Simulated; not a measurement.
# PbSe (Clausthalite, Fm-3m) under uniaxial strain along [001], part 2 of 2

Aim: how do the optical modes of PbSe (Clausthalite, Fm-3m) shift and split under this strain?

DFT PBE, scalar-relativistic, plane waves, PAW; PAW set soft_1.

So far, mean high-frequency dielectric constant: step 4 (zone-centre response at rest) 20.0; step 6 (strain 4 %) 19.3.

In doubt: the program warns that the response may not be converged on this k-mesh (step 8), which bears on the force constants and all frequencies.

### 7. A member of the series: uniaxial strain of -4 % along [001] (continued)

The steps of the relaxation:

```csv
step,energy less that of the first step (eV),largest force component (eV/Å),pressure (GPa),volume (Å³)
1,0.0000,0.0000,2.06,58.04
2,0.0000,0.0000,1.93,58.19
3,0.0000,0.0000,1.96,58.16
4*,0.0000,0.0000,1.96,58.16
```

Relaxation steps marked * repeat the geometry before them on a plane-wave basis chosen anew for their cell, so energy and pressure can jump there.

The run keeps the 16 symmetry operations that it works with, so distortions that break them were not tested.

```csv
"conventional cell, symmetrised",before,after,change
a (Å),4.410,4.414,+0.1 %
b (Å),4.410,4.414,+0.1 %
c (Å),5.969,5.969,-0.0 %
volume (Å³/atom),29.02,29.08,+0.2 %
```

The relaxed structure:

```cif
data_structure
_symmetry_space_group_name_H-M 'P 1'
_symmetry_Int_Tables_number 1
_cell_length_a 4.3186
_cell_length_b 4.3186
_cell_length_c 4.4143
_cell_angle_alpha 59.264
_cell_angle_beta 59.264
_cell_angle_gamma 61.471
_cell_volume 58.16
loop_
_atom_site_label
_atom_site_type_symbol
_atom_site_fract_x
_atom_site_fract_y
_atom_site_fract_z
_atom_site_occupancy
Se1 Se 0.50000 0.50000 0.50000 1
Pb2 Pb 0.00000 0.00000 0.00000 1
```

This step gave:

```
pressure          : 1.958 GPa
gap on the k-mesh : 0.2809 eV
volume per atom   : 29.08 Å³
```

The forces vanish by symmetry.

The cell grew by 0.2 % in volume.

### 8. Zone-centre modes of the member: uniaxial strain of -4 % along [001]

The zone-centre modes follow for uniaxial strain of -4 % along [001], with the response to a field.

The input, input.yaml:

```yaml
crystal:
  lattice:
    - [0.0, 3.1213816055, 2.9845428916]
    - [3.1213816055, 0.0, 2.9845428916]
    - [3.1213816055, 3.1213816055, 0.0]
  atoms:
    - { symbol: Se, position: [0.5, 0.5, 0.5] }
    - { symbol: Pb, position: [0.0, 0.0, 0.0] }
kpoints:
  mp_grid: { grid: [16, 16, 16] }
hamiltonian:
  xc: pbe
  pseudopotentials: { kind: paw, paw: { folder: soft_1 } }
scf:
  occupations: { method: fixed }
output:
  eigenvalues: true
phonons:
  method: dfpt
  dielectric: true
  rigid_motions: translations
```

Launch:

```
$ dft run input.yaml --threads 4 --pin off --max-ram 10240MiB --backend cpu --events-out ev --progress --plain --runs-dir out
```

Run time: 11 min. Hardware: 4 threads of AMD EPYC (Zen 3), shared host; peak memory 5 GiB.

This step gave:

- sum-rule residual before enforcement: 3.49e-4 eV/Å²
- miss of the charge sum rule: 8.43e-4 e
- estimated error of the dielectric tensor: 0.07718
- estimated error of the Born charges: 0.01936 e
- highest optical mode at the zone centre (no LO-TO term): 84.42 cm⁻¹
- lowest optical zone-centre mode: 17.48 cm⁻¹
- mean high-frequency dielectric constant: 21.83
- largest Born charge (third of the trace): -4.821 e
- mean static dielectric constant: 702.6
- top of the zone-centre spectrum with the field: 158.8 cm⁻¹

Without the LO-TO term. Patterns of degenerate modes are one choice out of their space. Modes at Γ, with each element's share of the kinetic energy:

```csv
mode,frequency (cm⁻¹),symmetry,Se %,Pb %
1,0.0,acoustic,28,72
2,0.0,acoustic,28,72
3,0.0,acoustic,28,72
4,17.5,Eu,72,28
5,17.5,Eu,72,28
6,84.4,A2u,72,28
```

Displacements in mode 4 (17.5 cm⁻¹), the largest set to 1:
```
Se1  1.00  0.00  0.00
Pb2 -0.38  0.00  0.00
```

Displacements in mode 6 (84.4 cm⁻¹), the largest set to 1:
```
Se1  0.00  0.00  1.00
Pb2  0.00  0.00 -0.38
```

Transverse modes. Infrared lines, with heights relative to the strongest:

```csv
position (cm⁻¹),label,relative intensity
18,Eu,100
84,A2u,72
```

Without the LO-TO term the lowest optical mode is real, 17.5 cm⁻¹, and the highest lies at 84.4 cm⁻¹.

The log warns of the k mesh: “the force constants stand on the 16×16×16 k-mesh, whose period is 11.97 times the interband length at k = (0.0000, 0.0000, -0.5000), direct gap 0.281 eV, under 14: take them and everything formed from them as unconverged”. So the frequencies of this run count as unconverged too.

### 9. The series together

The members are set side by side, also those not shown above.

Stress is positive in compression; energies are extrapolated to zero smearing, and E0 is that at rest; the axis is the direction of the strain; imaginary frequencies occur in the series; the edges not held and the atoms are relaxed in each cell. State of the crystal along the series:

```csv
strain (%),stress along the axis (GPa),free strain along [100] (%),free strain along [010] (%),E - E0 (meV/atom),gap on mesh (eV),ε∞ along the axis,"ε∞ across the axis, mean",ε0 along the axis,"ε0 across the axis, mean","largest Born charge in size, a third of the trace (e)","top mode with the field, highest of q along x, y and z (cm⁻¹)"
-4,5.875,0.4015,0.4015,20.36,0.2809,24.02,20.74,85.04,1011,4.821,158.8
-3,4.129,0.2995,0.2995,10.95,0.3345,22.76,20.41,98.69,588.2,4.822,152.3
-2,2.58,0.1994,0.1994,4.655,0.3783,21.73,20.21,123.3,456.4,4.82,145.6
-1,1.21,0.1007,0.1007,1.116,0.4133,20.82,20.09,176.6,396.5,4.819,139
0,0.004046,0,0,0,0.4402,20.04,20.04,364.2,364.2,4.815,132.4
1,-1.054,-0.09328,-0.09328,1.008,0.4604,19.33,20.02,-,-,4.811,133.8
2,-1.977,-0.1893,-0.1893,3.861,0.4743,18.68,20.03,-,-,4.808,134.9
3,-2.776,-0.2848,-0.2848,8.314,0.4828,18.09,20.07,-,-,4.807,135.9
4,-3.463,-0.38,-0.38,14.14,0.4867,17.53,20.12,-,-,4.807,136.8
```

Without the LO-TO term; optical modes are counted from below at rest and tracked from member to member by their patterns, and modes that stay within 0.3 cm⁻¹ of each other stand once; labels, where given, are those at rest; imaginary frequencies occur in the series; the edges not held and the atoms are relaxed in each cell. Optical modes along the series:

```csv
strain (%),"optical mode 1 T1u, singlet (cm⁻¹)","optical mode 2 T1u, doublet (cm⁻¹)"
-4,84.42,17.48
-3,73.13,23.4
-2,61.12,27.02
-1,47.73,29.41
0,31.06,31.06
1,-14.77,31.98
2,-35.77,32.51
3,-47.23,32.67
4,-55.5,32.5
```

Value and slope at zero strain of a cubic (a lower polynomial where under five rows exist) through the rows within 2 % of rest. Slopes at rest:

```csv
mode,frequency (cm⁻¹),shift per percent of strain (cm⁻¹),shift per GPa of compressive stress (cm⁻¹)
"optical mode 2 T1u, doublet",31,1.26,-1.11
```

### 10. Summary of results

```json
{
  "members": "9",
  "highest optical mode at the zone centre (no LO-TO term), at rest": "31.06 cm⁻¹",
  "Young’s modulus along [001]": "113 GPa",
  "optical mode 2 T1u, doublet, shift per percent": "1.26 cm⁻¹"
}
```

The stress changes by 1.13 GPa for each percent, a Young’s modulus of 113 GPa along [001]. For each percent the free edge responds with -0.10 %. The strain lowers the symmetry: the level at 31.1 cm⁻¹ splits, into 84.4 and 17.5 cm⁻¹ at -4 %. Within 2 % of rest optical mode 2 T1u, doublet bends away from a straight line, so a single slope holds only near rest. A mode is imaginary at strain (%) 1, 2, 3 and 4, where this structure is not a minimum. With the field response the log warns that the k mesh is coarse for the force constants too, so the frequencies are to be taken as unconverged. These are harmonic frequencies at zero temperature: anharmonic shifts, linewidths and thermal expansion are left out. Spin-orbit coupling is left out, which can matter for the heavy elements here. Only the zone centre was solved, so an instability at another wavevector cannot show here.

[Logs are printed without paths, hosts, clocks, repeated set-up lines and the standing remarks that a program may print on its own settings, such as how far it seeks lower states.]

[Hosts, paths, dates, database ids (printed as entryN), source tags and the programs' standing remarks are cut or masked in the printed files.]
